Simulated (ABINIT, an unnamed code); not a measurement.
# Rb (Im-3m): phonons and their coupling to the electrons, part 4 of 6

How strong is the electron-phonon coupling in Rb (Im-3m)?

ABINIT 10.8.3; DFT PBE, scalar-relativistic, plane waves, PseudoDojo norm-conserving pseudopotentials.

So far. Step 7 (Interpolated phonon bands): All branches are real along the path. Step 8 (Density of states): At 300 K the heat capacity has reached 100 % of the Dulong-Petit value. The relaxed cell has a = 5.677 Å (conventional setting).

The database entry behind the starting cell lists a temperature near 78 K, so it need not match the best structure at ambient conditions.

### Step 10. Coupling on the Fermi surface

The double-delta sum over the Fermi surface is done by tetrahedra, which need no width.

eph.abi reads:

```
# electron-phonon driver
optdriver 7
eph_task 1
getwfk_filepath "nscfo_WFK"
getddb_filepath "all_DDB"
getdvdb_filepath "all_DVDB"
ddb_ngqpt 4 4 4
eph_intmeth 2
eph_fsewin 0.15
symdynmat 0
dipdip 0
dipquad 0
quadquad 0
ph_ngqpt 12 12 12
ph_nqshift 1
ph_qshift 0.0 0.0 0.0
ph_intmeth 1
ph_smear 3.0 meV
ph_ndivsm 8
ph_nqpath 6
ph_qpath 
    0.0 0.0 0.0
    0.5 -0.5 0.5
    0.0 0.0 0.5
    0.0 0.0 0.0
    0.25 0.25 0.25
    0.5 -0.5 0.5
prtphdos 0

# basis, mesh and filling
ecut 20.0
ngkpt 16 16 16
nshiftk 1
shiftk 0.0 0.0 0.0
istwfk *1
occopt 7
tsmear 0.01
nband 10
nstep 100
diemac 1000000.0
prtebands 0
prtgsr 0

# cell and atoms
acell 9.290120454 9.290120454 9.290120454
rprim 
    -0.5773502692 0.5773502692 0.5773502692
    0.5773502692 -0.5773502692 0.5773502692
    0.5773502692 0.5773502692 -0.5773502692
ntypat 1
znucl 37
natom 1
typat 1
xred 
    0.0 0.0 0.0
pp_dirpath "./pseudo"
pseudos "Rb.upf"
```

The run is started by

```
> mrgdv merge all_DVDB dfpt_gammao_POT1 dfpt_qo_DS1_POT1 dfpt_qo_DS1_POT2 dfpt_qo_DS2_POT1 dfpt_qo_DS2_POT2 dfpt_qo_DS3_POT1 dfpt_qo_DS3_POT3 dfpt_qo_DS4_POT1 dfpt_qo_DS5_POT1 dfpt_qo_DS6_POT1 dfpt_qo_DS6_POT3 dfpt_qo_DS7_POT1
> OMP_NUM_THREADS=1 mpirun -n 4 abinit eph.abi > eph.log
```

eph.abo, the main output file:

```text
[banners, grids, parts of the stress and lines that vanish by symmetry left out]
- input  file    -> eph.abi
- output file    -> eph.abo
- root for input  files -> ephi
- root for output files -> epho

 Symmetries : space group Im -3 m (#229); Bravais cI (body-center cubic)
================================================================================
 Values of the parameters that define the memory need of the present run
     intxc =       0    ionmov =       0      iscf =       7    lmnmax =       7
     lnmax =       7     mgfft =      40  mpssoang =       4    mqgrid =    3001
     natom =       1  nloc_mem =       1    nspden =       1   nspinor =       1
    nsppol =       1      nsym =      48    n1xccc =    2501    ntypat =       1
    occopt =       7   xclevel =       2
-    mband =          10        mffmem =           1         mkmem =          37
       mpw =        2661          nfft =       64000          nkpt =         145
================================================================================
================================================================================

--------------------------------------------------------------------------------
------------- Echo of variables that govern the present computation ------------
--------------------------------------------------------------------------------
-
- outvars: echo of selected default values
-   iomode0 =  0 , fftalg0 =312 , wfoptalg0 =  0
-
- outvars: echo of global parameters not present in the input file
-  max_nthreads =    1
-
 -outvars: echo values of preprocessed input variables --------
            acell      9.2901204540E+00  9.2901204540E+00  9.2901204540E+00 Bohr
              amu      8.54678000E+01
        ddb_ngqpt        4    4    4
           dipdip           0
          dipquad           0
             ecut      2.00000000E+01 Hartree
       eph_fsewin      1.50000000E-01 Hartree
-          fftalg         312
           istwfk        1    0    0    0    0    0    0    0    1    0
                         0    0    0    0    0    0    0    0    0    0
                         0    0    0    0    0    0    0    0    0    0
                         0    0    0    0    0    0    0    0    0    0
                         0    0    0    0    0    0    0    0    0    0
                       outvar_i_n : Printing only first  50 k-points.
              ixc     -101130
              kpt      0.00000000E+00  0.00000000E+00  0.00000000E+00
                       6.25000000E-02  0.00000000E+00  0.00000000E+00
                       1.25000000E-01  0.00000000E+00  0.00000000E+00
                       1.87500000E-01  0.00000000E+00  0.00000000E+00
                       [...]
                       outvar_i_n : Printing only first  50 k-points.
         kptrlatt       16    0    0      0   16    0      0    0   16
          kptrlen      1.48641927E+02
P           mkmem          37
            natom           1
            nband          10
            ngfft          40      40      40
             nkpt         145
            nstep         100
             nsym          48
           ntypat           1
              occ      2.000000  2.000000  2.000000  2.000000  1.000000  0.000000
                       0.000000  0.000000  0.000000  0.000000
                       2.000000  2.000000  2.000000  2.000000  1.000000  0.000000
                       0.000000  0.000000  0.000000  0.000000
                       [...]
                       prtocc : prtvol=0, do not print more k-points.
           occopt           7
        optdriver           7
       ph_intmeth        1
        ph_ndivsm           8
         ph_ngqpt       12   12   12
        ph_nqpath           6
         ph_smear      1.10247967E-04 Hartree
        prtebands           0
           prtgsr           0
         prtphdos           0
         quadquad           0
            rprim     -5.7735026920E-01  5.7735026920E-01  5.7735026920E-01
                       5.7735026920E-01 -5.7735026920E-01  5.7735026920E-01
                       5.7735026920E-01  5.7735026920E-01 -5.7735026920E-01
          spgroup         229
        symdynmat        0
           symrel      1  0  0   0  1  0   0  0  1      -1  0  0   0 -1  0   0  0 -1
                      -1 -1 -1   0  0  1   0  1  0       1  1  1   0  0 -1   0 -1  0
                       0  1  0   1  0  0  -1 -1 -1       0 -1  0  -1  0  0   1  1  1
                       0  0  1  -1 -1 -1   1  0  0       0  0 -1   1  1  1  -1  0  0
                       [...]
            typat      1
              wtk        0.00024    0.00293    0.00293    0.00293    0.00293    0.00293
                         0.00293    0.00293    0.00146    0.00586    0.01172    0.01172
                         0.01172    0.01172    0.01172    0.01172    0.00586    0.01172
                         0.01172    0.01172    0.01172    0.00586    0.00586    0.01172
                       [...]
                       outvars : Printing only first  50 k-points.
            znucl       37.00000

================================================================================

 chkinp: Checking input parameters for consistency.

================================================================================
== DATASET  1 ==================================================================
-   mpi_nproc: 4, omp_nthreads: 1 (-1 if OMP is not activated)

--- !DatasetInfo
iteration_state: {dtset: 1, }
dimensions: {natom: 1, nkpt: 145, mband: 10, nsppol: 1, nspinor: 1, nspden: 1, mpw: 2661, }
cutoff_energies: {ecut:  20.0, pawecutdg:  -1.0, }
electrons: {nelect:   9.00000000E+00, charge:   0.00000000E+00, occopt:   7.00000000E+00, tsmear:   1.00000000E-02, }
meta: {optdriver: 7, eph_task: 1, }
...

 mkfilename: getwfk from: nscfo_WFK

 mkfilename: getddb from: all_DDB

 mkfilename: getdvdb from: all_DVDB

- Reading GS states from WFK file: nscfo_WFK
- Reading DDB from file: all_DDB
- Reading DVDB from file: all_DVDB

  ==== Info on the Cryst% object ====
 Real(R)+Recip(G) space primitive vectors, cartesian coordinates (Bohr,Bohr^-1):
 R(1)= -5.3636535  5.3636535  5.3636535  G(1)=  0.0000000  0.0932200  0.0932200
 R(2)=  5.3636535 -5.3636535  5.3636535  G(2)=  0.0932200  0.0000000  0.0932200
 R(3)=  5.3636535  5.3636535 -5.3636535  G(3)=  0.0932200  0.0932200  0.0000000
 Unit cell volume ucvol=  6.1722306E+02 bohr^3
 Angles (23,13,12)=  1.09471221E+02  1.09471221E+02  1.09471221E+02 degrees
 Time-reversal symmetry is present
 Reduced atomic positions [iatom, xred, symbol]:
    1)    0.0000000  0.0000000  0.0000000  Rb

 DDB file with 8 blocks has been read.
- Cannot find dielectric tensor and Born effective charges in DDB file: all_DDB
 Values initialized with zeros.
- Cannot find quadrupole tensor in DDB file: all_DDB
 Values initialized with zeros.
       Homogeneous q point set in the B.Z.
 Grid q points  :       64
  1)   0.00000000E+00  0.00000000E+00  0.00000000E+00
  2)   2.50000000E-01  0.00000000E+00  0.00000000E+00
  3)   5.00000000E-01  0.00000000E+00  0.00000000E+00
  4)  -2.50000000E-01  0.00000000E+00  0.00000000E+00
  5)   0.00000000E+00  2.50000000E-01  0.00000000E+00
  6)   2.50000000E-01  2.50000000E-01  0.00000000E+00
  7)   5.00000000E-01  2.50000000E-01  0.00000000E+00
  8)  -2.50000000E-01  2.50000000E-01  0.00000000E+00
  9)   0.00000000E+00  5.00000000E-01  0.00000000E+00
 10)   2.50000000E-01  5.00000000E-01  0.00000000E+00
 11)   5.00000000E-01  5.00000000E-01  0.00000000E+00
 12)  -2.50000000E-01  5.00000000E-01  0.00000000E+00
 13)   0.00000000E+00 -2.50000000E-01  0.00000000E+00
 14)   2.50000000E-01 -2.50000000E-01  0.00000000E+00
[...]
58)   2.50000000E-01  5.00000000E-01 -2.50000000E-01
 59)   5.00000000E-01  5.00000000E-01 -2.50000000E-01
 60)  -2.50000000E-01  5.00000000E-01 -2.50000000E-01
 61)   0.00000000E+00 -2.50000000E-01 -2.50000000E-01
 62)   2.50000000E-01 -2.50000000E-01 -2.50000000E-01
 63)   5.00000000E-01 -2.50000000E-01 -2.50000000E-01
 64)  -2.50000000E-01 -2.50000000E-01 -2.50000000E-01

 The interatomic forces have been obtained

--- Pseudopotential description ------------------------------------------------
- pspini: atom type   1  psp file is ./pseudo/Rb.upf

   3.05146072E+02                                ecore*ucvol(ha*bohr**3)
--------------------------------------------------------------------------------

 Linear tetrahedron method.
 Mesh step:  10.0 (meV) with npts: 3831
 From emin: -31.3 to emax:   7.0 (eV)
 Number of k-points in the IBZ: 145
 Fermi level:   4.76265084E-01 (eV)
 Total electron DOS at Fermi level in states/eV:   9.17187105E-01
 Total number of electrons at eF:    9.0

- Writing electron DOS to file: epho_EDOS

 ==== Fermi surface info ====
 FS integration done with tetrahedron method
 Total number of k-points in the full mesh: 4096
 For spin: 1
    Number of BZ k-points close to the Fermi surface: 4096 [100.0 %]
    Maximum number of bands crossing the Fermi level: 5
    min band: 5
    Max band: 9

 q-point =    0.000000E+00    0.000000E+00    0.000000E+00
 Mode number    Frequency (Ha)  Linewidth (Ha)  Lambda(q,n)
    1        0.000000E+00    0.000000E+00    0.000000E+00
    2        0.000000E+00    0.000000E+00    0.000000E+00
    3        0.000000E+00    0.000000E+00    0.000000E+00

 q-point =    2.500000E-01    0.000000E+00    0.000000E+00
 Mode number    Frequency (Ha)  Linewidth (Ha)  Lambda(q,n)
    1        3.001888E-05    6.323782E-11    8.950129E-04
    2        9.586523E-05   -2.288664E-11   -3.176153E-05
    3        1.504801E-04    2.274891E-07    1.281280E-01

 q-point =    5.000000E-01    0.000000E+00    0.000000E+00
 Mode number    Frequency (Ha)  Linewidth (Ha)  Lambda(q,n)
    1        4.128453E-05    9.870631E-08    7.386041E-01
    2        1.362548E-04    1.304106E-07    8.958816E-02
    3        2.152797E-04    2.912246E-07    8.014261E-02

 q-point =    2.500000E-01    2.500000E-01    0.000000E+00
 Mode number    Frequency (Ha)  Linewidth (Ha)  Lambda(q,n)
    1        8.210722E-05    3.782105E-08    7.155044E-02
    2        1.501978E-04    5.385702E-08    3.044786E-02
    3        1.971411E-04    2.093350E-07    6.869561E-02

 q-point =    2.500000E-01    2.500000E-01    2.500000E-01
 Mode number    Frequency (Ha)  Linewidth (Ha)  Lambda(q,n)
[...]
q-point =   -2.500000E-01    2.500000E-01    2.500000E-01
 Mode number    Frequency (Ha)  Linewidth (Ha)  Lambda(q,n)
[...]
3        1.514342E-04    2.003178E-07    1.114072E-01

 q-point =    5.000000E-01    5.000000E-01    2.500000E-01
 Mode number    Frequency (Ha)  Linewidth (Ha)  Lambda(q,n)
    1        1.391858E-04    3.891556E-08    2.561977E-02
    2        1.714001E-04    4.285333E-08    1.860390E-02
    3        2.072160E-04    1.510371E-07    4.486196E-02

 q-point =    5.000000E-01    5.000000E-01    5.000000E-01
 Mode number    Frequency (Ha)  Linewidth (Ha)  Lambda(q,n)
    1        2.009803E-04    4.333714E-08    1.368342E-02
    2        2.009803E-04    4.333480E-08    1.368269E-02
    3        2.009803E-04    5.518076E-08    1.742297E-02

 lambda=   0.2106

== END DATASET(S) ==============================================================
================================================================================

 -outvars: echo values of variables after computation
            acell      9.2901204540E+00  9.2901204540E+00  9.2901204540E+00 Bohr
           etotal      0.0000000000E+00
            fcart      0.0000000000E+00  0.0000000000E+00  0.0000000000E+00
           strten      0.0000000000E+00  0.0000000000E+00  0.0000000000E+00
================================================================================
```

This step gave:

```
electron-phonon coupling constant                   : 0.2106
density of states at the Fermi level                : 0.9172 states/eV/cell
logarithmic mean frequency weighted by the coupling : 30.4 K
```

Couplings of single modes at the solved wavevectors; frequencies and widths converted from Hartree. Mode couplings:

```
  q (fractions)  mode  frequency (cm⁻¹)   lambda  linewidth (GHz)
       0.25 0 0     1               6.6  9.00e-4                0
       0.25 0 0     2                21        0                0
       0.25 0 0     3                33   0.1281              1.5
        0.5 0 0     1               9.1   0.7386             0.65
        0.5 0 0     2              29.9   0.0896             0.86
        0.5 0 0     3              47.2   0.0801             1.92
    0.25 0.25 0     1                18   0.0716             0.25
    0.25 0.25 0     2                33   0.0304             0.35
    0.25 0.25 0     3              43.3   0.0687             1.38
 0.25 0.25 0.25     1              35.2   0.0492             0.65
 0.25 0.25 0.25     2              35.2   0.0492             0.65
 0.25 0.25 0.25     3              35.2   0.0495             0.66
-0.25 0.25 0.25     1              30.4   0.0257             0.25
-0.25 0.25 0.25     2              30.4   0.0257             0.25
-0.25 0.25 0.25     3              33.2   0.1114             1.32
   0.5 0.5 0.25     1              30.5   0.0256             0.26
   0.5 0.5 0.25     2              37.6   0.0186             0.28
   0.5 0.5 0.25     3              45.5   0.0449             0.99
    0.5 0.5 0.5     1              44.1   0.0137             0.29
    0.5 0.5 0.5     2              44.1   0.0137             0.29
    0.5 0.5 0.5     3              44.1   0.0174             0.36
```

ω_log is not in the output file: it is worked out here from the mode couplings with the weights of the stars. The run also writes an interpolated α²F; it is smeared by 3 meV, which distorts soft spectra, and is not used here.

λ sums to 0.21 on the q mesh, where the acoustic modes at Γ count as zero; the strongest single coupling, 0.74, is that of mode 1 at q = (0.5 0 0) (the Gaussian sums give totals of 0.20 and 0.20), a spike that the Gaussian sums don't show.

[end of part 4 of 6]

[Host names and launcher messages were left out of these logs when they were recorded.]

[Logs are printed without paths, hosts, clocks, repeated set-up lines and the standing remarks that a program may print on its own settings, such as how far it seeks lower states.]

[Hosts, paths, dates, database ids (printed as entryN), source tags and the programs' standing remarks are cut or masked in the printed files.]
